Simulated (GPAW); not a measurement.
**A GW chain in GPAW: SrGaSiH (P3m1)**

Aim: the G0W0 gap of SrGaSiH (P3m1) on LDA, step by step.

Main program and level: GPAW 26.7.0; LDA and many-body steps on it, plane waves.

### Step 1. Starting point

The structure is trigonal, space group P3m1 (No. 156). The conventional cell has a = 4.188 Å, b = 4.188 Å, c = 5.003 Å, α = 90.00°, β = 90.00°, γ = 120.00°. Sr has 3 H at 2.47 Å and 3 Si at 3.28 Å and 3 Ga at 3.31 Å nearest. Nearest to Ga lie 1 H at 1.77 Å and 3 Si at 2.47 Å. Nearest to Si lie 3 Ga at 2.47 Å and 3 Sr at 3.28 Å and 3 H at 3.33 Å. Nearest to H lie 1 Ga at 1.77 Å and 3 Sr at 2.47 Å. Farther neighbours are not listed.

The cell and positions come from the Crystallography Open Database and are kept as given unless a step says otherwise.

### Step 2. Ground state

This step: GPAW 26.7.0; DFT, LDA, plane waves, PAW.

The ground-state density comes first.

run.py

```python
import json
import numpy as np
from gpaw.mpi import world
from ase import Atoms
from gpaw import GPAW, PW, FermiDirac

atoms = Atoms(['Sr', 'Ga', 'Si', 'H'],
    cell=[[4.1881000000, 0.0000000000, 0.0000000000],
      [-2.0940500000, 3.6270009936, 0.0000000000],
      [0.0000000000, 0.0000000000, 5.0025000000]],
    scaled_positions=[[0.0000000000, 0.0000000000, 0.0000000000],
      [0.6666666667, 0.3333333333, 0.5494000000],
      [0.3333333333, 0.6666666667, 0.4444000000],
      [0.6666666667, 0.3333333333, 0.9031000000]],
    pbc=(True, True, True))
calc = GPAW(mode=PW(600),
    xc='LDA',
    kpts={'size': (6, 6, 6), 'gamma': True},
    occupations=FermiDirac(0.001),
    nbands=-8,
    convergence={'density': 1e-6, 'bands': -3},
    maxiter=100,
    txt='gs.txt')
atoms.calc = calc
res = {'energy': atoms.get_potential_energy()}
kpts = calc.get_ibz_k_points()
res['kpts'] = kpts
res['eigenvalues'] = [calc.get_eigenvalues(kpt=k) for k in range(len(kpts))]
res['n_electrons'] = calc.get_number_of_electrons()
calc.write('gs.gpw')

if world.rank == 0:
    with open('result.json', 'w') as f:
        json.dump(res, f, default=lambda x: x.tolist())
```

Run with:

```
$ mpirun -n 4 gpaw python run.py
```

Numbers of over 12 decimals in the logs are rounded to 6 here.

The log of the run:

```text
__  _  _
 | _ |_)|_||  |
 |__||  | ||/\| - 26.7.0

Input parameters:
  mode=PW(ecut=600.0),
  convergence={'density': 1e-06, 'bands': -3},
  kpts=MonkhorstPack(size=(6, 6, 6), gamma=True),
  maxiter=100,
  nbands=-8,
  occupations=Occupations(name='fermi-dirac', width=0.001, fixmagmom=False),
  xc=XC(name='LDA')
  [... matrices ...]
Diagonalizing LCAO Hamiltonian
Converting LCAO to pw mode

             H

         Si  Ga

       Sr

Atoms  # Å, Bohr magnetons
|   | symbol |         x |        y |        z |    initial magnetic moments |
| 0 |     Sr |  0.000000 | 0.000000 | 0.000000 | ( 0.0000,  0.0000,  0.0000) |
| 1 |     Ga |  2.094050 | 1.209000 | 2.748374 | ( 0.0000,  0.0000,  0.0000) |
| 2 |     Si | -0.000000 | 2.418001 | 2.223111 | ( 0.0000,  0.0000,  0.0000) |
| 3 |      H |  2.094050 | 1.209000 | 4.517758 | ( 0.0000,  0.0000,  0.0000) |

Unit cell  # Å
| periodic |         x |        y |        z |  lengths |     angles |
|      yes |  4.188100 | 0.000000 | 0.000000 | 4.188100 |  90.000000 |
|      yes | -2.094050 | 3.627001 | 0.000000 | 4.188100 |  90.000000 |
|      yes |  0.000000 | 0.000000 | 5.002500 | 5.002500 | 120.000000 |

Number of symmetries: 6
Symmetry operations  # r_c * U_cc + t_c -> r_c
|   | kind |            matrix            |
| 0 |  σ   |  1, 1, 0,  0,-1, 0,  0, 0, 1 |
| 1 |  E   |  1, 0, 0,  0, 1, 0,  0, 0, 1 |
| 2 |  C3  |  0, 1, 0, -1,-1, 0,  0, 0, 1 |
| 3 |  σ   |  0,-1, 0, -1, 0, 0,  0, 0, 1 |
| 4 |  σ   | -1, 0, 0,  1, 1, 0,  0, 0, 1 |
| 5 |  C3  | -1,-1, 0,  1, 0, 0,  0, 0, 1 |

BZ-sampling:
  Number of BZ points: 216
  Number of IBZ points: 34

  Monkhorst-Pack size: [6, 6, 6]
  Monkhorst-Pack shift: [0.083333, 0.083333, 0.083333]

K-points  # in reciprocal-cell coordinates
|     |                                coordinates |     weight |
|   0 | (  0.00000000,   0.00000000,   0.00000000) | 0.00462963 |
|   1 | (  0.00000000,   0.00000000,   0.16666667) | 0.00925926 |
|   2 | (  0.00000000,   0.00000000,   0.33333333) | 0.00925926 |
|   3 | (  0.00000000,   0.00000000,   0.50000000) | 0.00462963 |
|   4 | (  0.16666667,   0.00000000,  -0.33333333) | 0.02777778 |
|   5 | (  0.16666667,   0.00000000,  -0.16666667) | 0.02777778 |
|   6 | (  0.16666667,   0.00000000,   0.00000000) | 0.02777778 |
|   7 | (  0.16666667,   0.00000000,   0.16666667) | 0.02777778 |
|   8 | (  0.16666667,   0.00000000,   0.33333333) | 0.02777778 |
|   9 | (  0.16666667,   0.00000000,   0.50000000) | 0.02777778 |
| ... |                                            |            |
|  33 | (  0.50000000,   0.50000000,   0.50000000) | 0.01388889 |

Plane wave coefficients: 2564
Cutoff: 600.0 eV

Spin-components: 1 (collinear spins)
Bands:           17
Projectors:      18
Spin-degeneracy: 2
Datatype:        complex128

  Storage: CPU
  Wave functions: 23_314_208 bytes (5_828_552 per core)
  Projectors: 42_514_144 bytes (10_628_536 per core)
  [... matrices ...]
Parallelization:
  kpt:    4
  domain: 1
  band:   1

Density:
  Valence electrons: 18.0
  Components: 1
  Grid points: [24 24 30]
  Charge: 0.0  # |e|

Potential:
  Grid points: [24 24 30]

species:
  Sr:
    name:    Strontium
    Z:       38.0
    valence: 10
    core:    28
    charge:  0.0  # [|e|]
    compensation charges:
      type: gauss
      rc: 0.40  # [Å]
      lmax: 2
    cutoffs:
      filter: 2.39  # [Å]
      core: 1.85  # [Å]
    projectors
    | kind |    occ | energy [eV] | rcut [Å] |
    |   4s |  2.000 |     -40.901 |    1.291 |
    |   5s |  2.000 |      -3.641 |    1.291 |
    |   4p |  6.000 |     -22.864 |    1.291 |
    |    p |        |       4.348 |    1.291 |
    |    d |        |       0.000 |    1.254 |

    Using partial waves for Sr as LCAO basis

  Ga:
    name:    Gallium
    Z:       31.0
    valence: 3
    core:    28
    charge:  0.0  # [|e|]
    compensation charges:
      type: gauss
      rc: 0.37  # [Å]
      lmax: 2
    cutoffs:
      filter: 2.06  # [Å]
      core: 4.17  # [Å]
    projectors
    | kind |    occ | energy [eV] | rcut [Å] |
    |   4s |  2.000 |      -9.167 |    1.164 |
    |   4p |  1.000 |      -2.734 |    1.164 |
    |    s |        |      18.045 |    1.164 |
    |    p |        |      24.478 |    1.164 |
    |    d |        |       0.000 |    1.164 |

    Using partial waves for Ga as LCAO basis

  Si:
    name:    Silicon
    Z:       14.0
    valence: 4
    core:    10
    charge:  0.0  # [|e|]
    compensation charges:
      type: gauss
      rc: 0.33  # [Å]
      lmax: 2
    cutoffs:
      filter: 1.86  # [Å]
      core: 2.06  # [Å]
    projectors
    | kind |    occ | energy [eV] | rcut [Å] |
    |   3s |  2.000 |     -10.878 |    1.058 |
    |   3p |  2.000 |      -4.162 |    1.058 |
    |    s |        |      16.334 |    1.058 |
    |    p |        |      23.049 |    1.058 |
    |    d |        |       0.000 |    1.058 |

    Using partial waves for Si as LCAO basis

  H:
    name:    Hydrogen
    Z:       1.0
    valence: 1
    core:    0
    charge:  0.0  # [|e|]
    compensation charges:
      type: gauss
      rc: 0.15  # [Å]
      lmax: 2
    cutoffs:
      filter: 0.85  # [Å]
      core: 0.53  # [Å]
    projectors
    | kind |    occ | energy [eV] | rcut [Å] |
    |   1s |  1.000 |      -6.353 |    0.476 |
    |    s |        |      20.858 |    0.476 |
    |    p |        |       0.000 |    0.476 |

    Using partial waves for H as LCAO basis

Reference energy: -147075.633308  # eV

eigensolver:
  PPCG
  Converge bands: -3
  niter=2

density mixing:
  MSR1-Mixer
  Pratt-step length: 0.05
  Maximum mixing coefficient: 0.75
  Old densities: 10
  SVD Regularization: 0.005
  Good broyden scale: 1.0
  Trust region scale: 1.0
  Backstep threshold: 4.0
  History deletion threshold: 6.0
  Fourier metric: weight=20.0, sigma=0.015

occupation numbers:
  Fermi-Dirac:
    width: 0.0010  # eV

poisson solver:
  ecut: 4800.0  # eV

xc functional:
  name: None

Initialization done in: 2.510 s

convergence criteria:
- Maximum integral of absolute [dens]ity change: 1e-06 electrons / valence electron
- Maximum [total energy] change in last 3 cyles: 0.0005 eV / valence electron
- Maximum integral of absolute [eigenst]ate change: 4e-08 eV^2 / valence electron
maximum number of iterations: 100

SCF iterations
|iter     |     time |      energy | eigst |  dens |
|iter:   1|  |  -17.244330 | +1.09 |       |
|iter:   2|  |  -17.187118 | +0.13 | -1.00 |
|iter:   3|  |  -16.822292 | -0.53 | -1.04 |
|iter:   4|  |  -16.793898 | -1.23 | -1.56 |
|iter:   5|  |  -16.793373 | -1.67 | -2.09 |
|iter:   6|  |  -16.793352c| -3.00 | -2.42 |
|iter:   7|  |  -16.793353c| -3.23 | -3.27 |
|iter:   8|  |  -16.793353c| -2.84 | -3.83 |
|iter:   9|  |  -16.793353c| -3.38 | -4.40 |
|iter:  10|  |  -16.793353c| -4.59 | -5.06 |
|iter:  11|  |  -16.793353c| -5.37 | -5.84 |
|iter:  12|  |  -16.793353c| -5.97 | -6.37c|
|iter:  13|  |  -16.793353c| -6.95 | -6.99c|
|iter:  14|  |  -16.793353c| -7.74c| -7.54c|

Converged in 14 steps
SCF loop duration: 7.087 s (0.506 s/step)
Energy contributions relative to reference atoms: (reference = -147075.633308)
  [... matrices ...]
Energy contributions:
  Kinetic:          23.618161
  Coulomb:         -18.697998
  Zero:             -0.240770
  External:          0.000000
  Xc:              -21.472746
  Entropy:          -0.000000
  Spinorbit:         0.000000
  ----------------------------
  Free energy:     -16.793353
  Extrapolated:    -16.793353

dipole moment: (-8.095187, -14.260693, -18.894493)  # |e|*Ang

Fermi level: 5.729
Eigenvalues  # (at kpt = [0.000, 0.000, 0.000])
| band index |      eig [eV] | occ [0-2] |
|          0 |       -29.742 |     2.000 |
|          1 |       -11.916 |     2.000 |
|          2 |       -11.721 |     2.000 |
|          3 |       -11.721 |     2.000 |
|          4 |        -4.672 |     2.000 |
|          5 |         0.895 |     2.000 |
|          6 |         3.635 |     2.000 |
|          7 |         4.769 |     2.000 |
|          8 |         4.769 |     2.000 |
|          9 |         6.269 |     0.000 |
|         10 |         8.571 |     0.000 |
|         11 |         8.571 |     0.000 |
|         12 |         9.619 |     0.000 |
|         13 |         9.619 |     0.000 |
|         14 |         9.649 |     0.000 |
|         15 |         9.855 |     0.000 |
|         16 |         9.855 |     0.000 |

Gap: 0.349 eV
Transition (v -> c):
  (s=0, k=3, n=8, [0.00, 0.00, 0.50]) -> (s=0, k=30, n=9, [0.50, 0.50, 0.00])
Direct/indirect transitions are different
Direct gap: 0.956 eV
Transition at: (s=0, k=3, n=8, [0.00, 0.00, 0.50])
# Writing to gs.gpw (mode='')
  [... matrices ...]
```

It took 12 s on 4 MPI ranks of AMD EPYC 7R43, shared host; peak memory 0.74 GiB; 48 s of CPU time.

Numbers from this step:

```yaml
total_energy: -16.79 eV
gap: 0.3488 eV
k_of_the_valence_top: 0, 0, 0.5
k_of_the_conduction_bottom: 0.5, 0.5, 0
least_direct_gap: 0.9562 eV
```

The gap is indirect, with the least direct gap 0.61 eV higher.

### Step 3. Bands along the symmetry lines

The cheap functional maps the bands first; the places of the edges decide which points the dearer methods must see.

run.py

```python
import json
import numpy as np
from gpaw.mpi import world
from gpaw import GPAW

path = [[0.000000, 0.000000, 0.000000],
    [0.062500, 0.000000, 0.000000],
    [0.125000, 0.000000, 0.000000],
    [0.187500, 0.000000, 0.000000],
    [0.250000, 0.000000, 0.000000],
    [0.312500, 0.000000, 0.000000],
    [0.375000, 0.000000, 0.000000],
    [0.437500, 0.000000, 0.000000],
    [0.500000, 0.000000, 0.000000],
    [0.479167, 0.041667, 0.000000],
    [0.458333, 0.083333, 0.000000],
    [0.437500, 0.125000, 0.000000],
    [0.416667, 0.166667, 0.000000],
    [0.395833, 0.208333, 0.000000],
    [0.375000, 0.250000, 0.000000],
    [0.354167, 0.291667, 0.000000],
    [0.333333, 0.333333, 0.000000],
    [0.291667, 0.291667, 0.000000],
    [0.250000, 0.250000, 0.000000],
    [0.208333, 0.208333, 0.000000],
    [0.166667, 0.166667, 0.000000],
    [0.125000, 0.125000, 0.000000],
    [0.083333, 0.083333, 0.000000],
    [0.041667, 0.041667, 0.000000],
    [0.000000, 0.000000, 0.000000],
    [0.000000, 0.000000, 0.062500],
    [0.000000, 0.000000, 0.125000],
    [0.000000, 0.000000, 0.187500],
    [0.000000, 0.000000, 0.250000],
    [0.000000, 0.000000, 0.312500],
    [0.000000, 0.000000, 0.375000],
    [0.000000, 0.000000, 0.437500],
    [0.000000, 0.000000, 0.500000],
    [0.062500, 0.000000, 0.500000],
    [0.125000, 0.000000, 0.500000],
    [0.187500, 0.000000, 0.500000],
    [0.250000, 0.000000, 0.500000],
    [0.312500, 0.000000, 0.500000],
    [0.375000, 0.000000, 0.500000],
    [0.437500, 0.000000, 0.500000],
    [0.500000, 0.000000, 0.500000],
    [0.479167, 0.041667, 0.500000],
    [0.458333, 0.083333, 0.500000],
    [0.437500, 0.125000, 0.500000],
    [0.416667, 0.166667, 0.500000],
    [0.395833, 0.208333, 0.500000],
    [0.375000, 0.250000, 0.500000],
    [0.354167, 0.291667, 0.500000],
    [0.333333, 0.333333, 0.500000],
    [0.291667, 0.291667, 0.500000],
    [0.250000, 0.250000, 0.500000],
    [0.208333, 0.208333, 0.500000],
    [0.166667, 0.166667, 0.500000],
    [0.125000, 0.125000, 0.500000],
    [0.083333, 0.083333, 0.500000],
    [0.041667, 0.041667, 0.500000],
    [0.000000, 0.000000, 0.500000],
    [0.500000, 0.000000, 0.500000],
    [0.500000, 0.000000, 0.437500],
    [0.500000, 0.000000, 0.375000],
    [0.500000, 0.000000, 0.312500],
    [0.500000, 0.000000, 0.250000],
    [0.500000, 0.000000, 0.187500],
    [0.500000, 0.000000, 0.125000],
    [0.500000, 0.000000, 0.062500],
    [0.500000, 0.000000, 0.000000],
    [0.333333, 0.333333, 0.500000],
    [0.333333, 0.333333, 0.437500],
    [0.333333, 0.333333, 0.375000],
    [0.333333, 0.333333, 0.312500],
    [0.333333, 0.333333, 0.250000],
    [0.333333, 0.333333, 0.187500],
    [0.333333, 0.333333, 0.125000],
    [0.333333, 0.333333, 0.062500],
    [0.333333, 0.333333, 0.000000]]
calc = GPAW('gs.gpw').fixed_density(kpts=path,
    symmetry='off',
    nbands=19,
    convergence={'bands': 15},
    txt='bands.txt')
res = {}
kpts = calc.get_ibz_k_points()
res['kpts'] = kpts
res['eigenvalues'] = [calc.get_eigenvalues(kpt=k) for k in range(len(kpts))]
res['n_electrons'] = calc.get_number_of_electrons()

if world.rank == 0:
    with open('result.json', 'w') as f:
        json.dump(res, f, default=lambda x: x.tolist())
```

Run with:

```
$ mpirun -n 4 gpaw python run.py
```

The log of the run:

```text
Diagonalizing LCAO Hamiltonian
Converting LCAO to pw mode
convergence criteria:
- Maximum integral of absolute [eigenst]ate change: 4e-08 eV^2 / valence electron
maximum number of iterations: 100

SCF iterations
|iter     |     time |      energy | eigst |  dens |
|iter:   1|  |             | +1.45 |       |
|iter:   2|  |             | +0.49 |       |
|iter:   3|  |             | -0.29 |       |
[...]
|iter:   8|  |             | -5.40 |       |
|iter:   9|  |             | -6.48 |       |
|iter:  10|  |             | -7.58c|       |
SCF steps: 10
  __  _  _
 | _ |_)|_||  |
 |__||  | ||/\| - 26.7.0

Input parameters:
  mode=PW(ecut=600.0),
  convergence={'bands': 15},
  gpts=array([24, 24, 30]),
  kpts=KPoints(kpts=array([[0.      , 0.      , 0.      ],
         [0.0625  , 0.      , 0.      ],
         [0.125   , 0.      , 0.      ],
         [0.1875  , 0.      , 0.      ],
[...]
[0.479167, 0.041667, 0.      ],
         [0.458333, 0.083333, 0.      ],
[...]
[0.416667, 0.166667, 0.      ],
[...]
[0.5     , 0.      , 0.0625  ],
         [0.5     , 0.      , 0.      ],
[...]
[0.333333, 0.333333, 0.125   ],
         [0.333333, 0.333333, 0.0625  ],
         [0.333333, 0.333333, 0.      ]])),
  maxiter=100,
  nbands=19,
  occupations=Occupations(name='fermi-dirac', width=0.001, fixmagmom=False),
  parallel={},
  symmetry=Symmetry(point_group=False, time_reversal=False),
  xc=XC(name='LDA')
```

Elapsed: 18 s, on 4 MPI ranks; peak memory 0.85 GiB; 68 s of CPU time.

This step gave:

* gap: 0.3488 eV
* k of the valence top: 0, 0, 0.5
* k of the conduction bottom: 0.5, 0, 0
* least direct gap: 0.9562 eV

The gap is 0.349 eV, as in the run before at this level.

The electronic bands at the labelled points (eV, zero at the top of the highest filled band):

| point | band 6 | band 7 | band 8 | band 9 | band 10 | band 11 | band 12 | band 13 |
| --- | --- | --- | --- | --- | --- | --- | --- | --- |
| Γ | -4.57 | -1.83 | -0.69 | -0.69 | 0.81 | 3.11 | 3.11 | 4.16 |
| halfway | -5.12 | -2.82 | -1.41 | -1.28 | 1.01 | 2.58 | 2.94 | 3.34 |
| M | -6.91 | -3.38 | -1.73 | -0.84 | 0.35 | 1.53 | 2.69 | 3.09 |
| halfway | -6.89 | -3.47 | -2.73 | -0.85 | 0.82 | 2.07 | 2.90 | 4.09 |
| K | -7.15 | -3.91 | -2.99 | -0.88 | 0.69 | 2.46 | 3.96 | 5.07 |
| halfway | -5.32 | -2.84 | -2.11 | -1.28 | 2.01 | 2.06 | 2.54 | 3.56 |
| Γ | -4.57 | -1.83 | -0.69 | -0.69 | 0.81 | 3.11 | 3.11 | 4.16 |
| halfway | -5.47 | -0.92 | -0.50 | -0.50 | 1.04 | 2.21 | 2.21 | 3.38 |
| A | -6.22 | -0.25 | -0.25 | 0.00 | 0.96 | 1.70 | 1.70 | 2.75 |
| halfway | -5.74 | -3.46 | -1.42 | -1.08 | 1.41 | 2.75 | 3.18 | 4.22 |
| L | -6.37 | -4.29 | -2.05 | -1.68 | 1.26 | 2.90 | 4.06 | 5.07 |
| halfway | -6.56 | -4.19 | -2.76 | -1.51 | 2.53 | 2.60 | 4.22 | 4.47 |
| H | -7.21 | -4.08 | -3.23 | -1.33 | 2.10 | 4.05 | 4.11 | 4.91 |
| halfway | -5.69 | -3.75 | -2.05 | -1.13 | 2.23 | 2.89 | 3.44 | 3.50 |
| A | -6.22 | -0.25 | -0.25 | 0.00 | 0.96 | 1.70 | 1.70 | 2.75 |
| jump to L | -6.37 | -4.29 | -2.05 | -1.68 | 1.26 | 2.90 | 4.06 | 5.07 |
| halfway | -6.67 | -3.82 | -1.90 | -1.30 | 0.61 | 2.26 | 3.75 | 3.84 |
| M | -6.91 | -3.38 | -1.73 | -0.84 | 0.35 | 1.53 | 2.69 | 3.09 |
| jump to H | -7.21 | -4.08 | -3.23 | -1.33 | 2.10 | 4.05 | 4.11 | 4.91 |
| halfway | -7.19 | -3.62 | -3.60 | -1.14 | 2.10 | 3.17 | 3.36 | 4.31 |
| K | -7.15 | -3.91 | -2.99 | -0.88 | 0.69 | 2.46 | 3.96 | 5.07 |

The electronic bands as a text plot (rows in eV, shown from -8.0 to 2.8 only):

```
    2.5 | + ++++++ +++  +  +  +   ++++     ++  +++ ++++ +  + + ++
    2.1 |    +    +   +++++    ++  ++      + ++   ++++   +  + +
    1.6 | +   ++++     +         ++ ++    +         + +   ++
    1.2 |+ ++         +    +   +++ +  ++++           + +       +
    0.7 |    ++  +++++      +++   +                   + +       +
    0.3 |      ++                                        +++
   -0.2 |                        ***                 **
   -0.6 |*                 ******  ***             ***
   -1.1 |*** ***********  **   *   * *            * **   *** ****
   -1.5 | *******       ***   *       ************ *   **  **
   -2.0 |**      *      * ****      *  ***        * *  ****
   -2.4 |  *             *                **     *
   -2.8 |   *     *******            *      *  **  *            *
   -3.3 |    ******   *                      **           **** *
   -3.7 |          ***                            *      *   ****
   -4.2 |                             ************     **   *
   -4.6 |***              ****
   -5.1 |   *            *    *
   -5.5 |    *          *      *      *           *
   -6.0 |     *        *        ** *** *         * ***
   -6.4 |      *      *           *     ****   **     ***
   -6.9 |       **** *                      ***          ***
   -7.3 |           *                        *              *****
   -7.8 |       **** *                     ** *            *
         Γ      M   K        Γ    A      L   H       A|L  M|H   K
```

### Step 4. Empty states on the mesh, 3×3×2 mesh, 265 bands

The sums over transitions need many empty states on a uniform mesh; this step solves for them.

run.py

```python
import json
import numpy as np
from gpaw.mpi import world
from gpaw import GPAW

calc = GPAW('gs.gpw').fixed_density(kpts={'size': (3, 3, 2), 'gamma': True},
    parallel={'domain': 1, 'band': 1},
    txt='nscf.txt')
calc.diagonalize_full_hamiltonian(nbands=265)
calc.write('full.gpw', mode='all')
res = {}
kpts = calc.get_ibz_k_points()
res['kpts'] = kpts
res['eigenvalues'] = [calc.get_eigenvalues(kpt=k) for k in range(len(kpts))]
res['n_electrons'] = calc.get_number_of_electrons()

if world.rank == 0:
    with open('result.json', 'w') as f:
        json.dump(res, f, default=lambda x: x.tolist())
```

Run with:

```
$ mpirun -n 4 gpaw python run.py
```

The log of the run:

```text
Diagonalizing LCAO Hamiltonian
Converting LCAO to pw mode
convergence criteria:
- Maximum integral of absolute [eigenst]ate change: 4e-08 eV^2 / valence electron
maximum number of iterations: 100

SCF iterations
|iter     |     time |      energy | eigst |  dens |
|iter:   1|  |             | +1.09 |       |
|iter:   2|  |             | +0.13 |       |
|iter:   3|  |             | -0.05 |       |
[...]
|iter:  11|  |             | -6.26 |       |
|iter:  12|  |             | -7.01 |       |
|iter:  13|  |             | -7.61c|       |
SCF steps: 13
  __  _  _
 | _ |_)|_||  |
 |__||  | ||/\| - 26.7.0

Input parameters:
  mode=PW(ecut=600.0),
  convergence={'density': 1e-06, 'bands': -3},
  gpts=array([24, 24, 30]),
  kpts=MonkhorstPack(size=(3, 3, 2), gamma=True),
  maxiter=100,
  nbands=17,
  occupations=Occupations(name='fermi-dirac', width=0.001, fixmagmom=False),
  parallel={'domain': 1, 'band': 1},
  xc=XC(name='LDA')
Matrix size: 2521x2521
# Writing to full.gpw (mode='all')
  [... matrices ...]

timing:  # [seconds]
  Total: 24.587  # ━━━━━━━━━━━━━━━━━━━━━━━━━━━━━━━━━━━━━━━━━━━━━━━━━━━━━━━━━━
```

It took 31 s on 4 MPI ranks; peak memory 2.3 GiB; 2.1 min of CPU time.

Numbers from this step:

```yaml
gap: 0.6911 eV
k_of_the_valence_top: 0, 0, 0.5
k_of_the_conduction_bottom: 0.3333, 0.3333, 0
least_direct_gap: 0.9562 eV
k_points_computed: 6
lowest_point_of_the_top_converged_band_above_the_valence_top: 117.8621 eV
```

On this mesh the gap is 0.691 eV. The earlier step found 0.349 eV, so this mesh misses an edge.

[end of part 1 of 2]

[Paths, hosts, dates, memory and timing lines, banners, echoed tables and standing remarks are left out of the program output.]

[Logs are printed without paths, hosts, clocks, repeated set-up lines and the standing remarks that a program may print on its own settings, such as how far it seeks lower states.]

[Runs of the session that timed out or met a known fault of the program may be left out.]

[Hosts, paths, dates, database ids (printed as entryN), source tags and the programs' standing remarks are cut or masked in the printed files.]
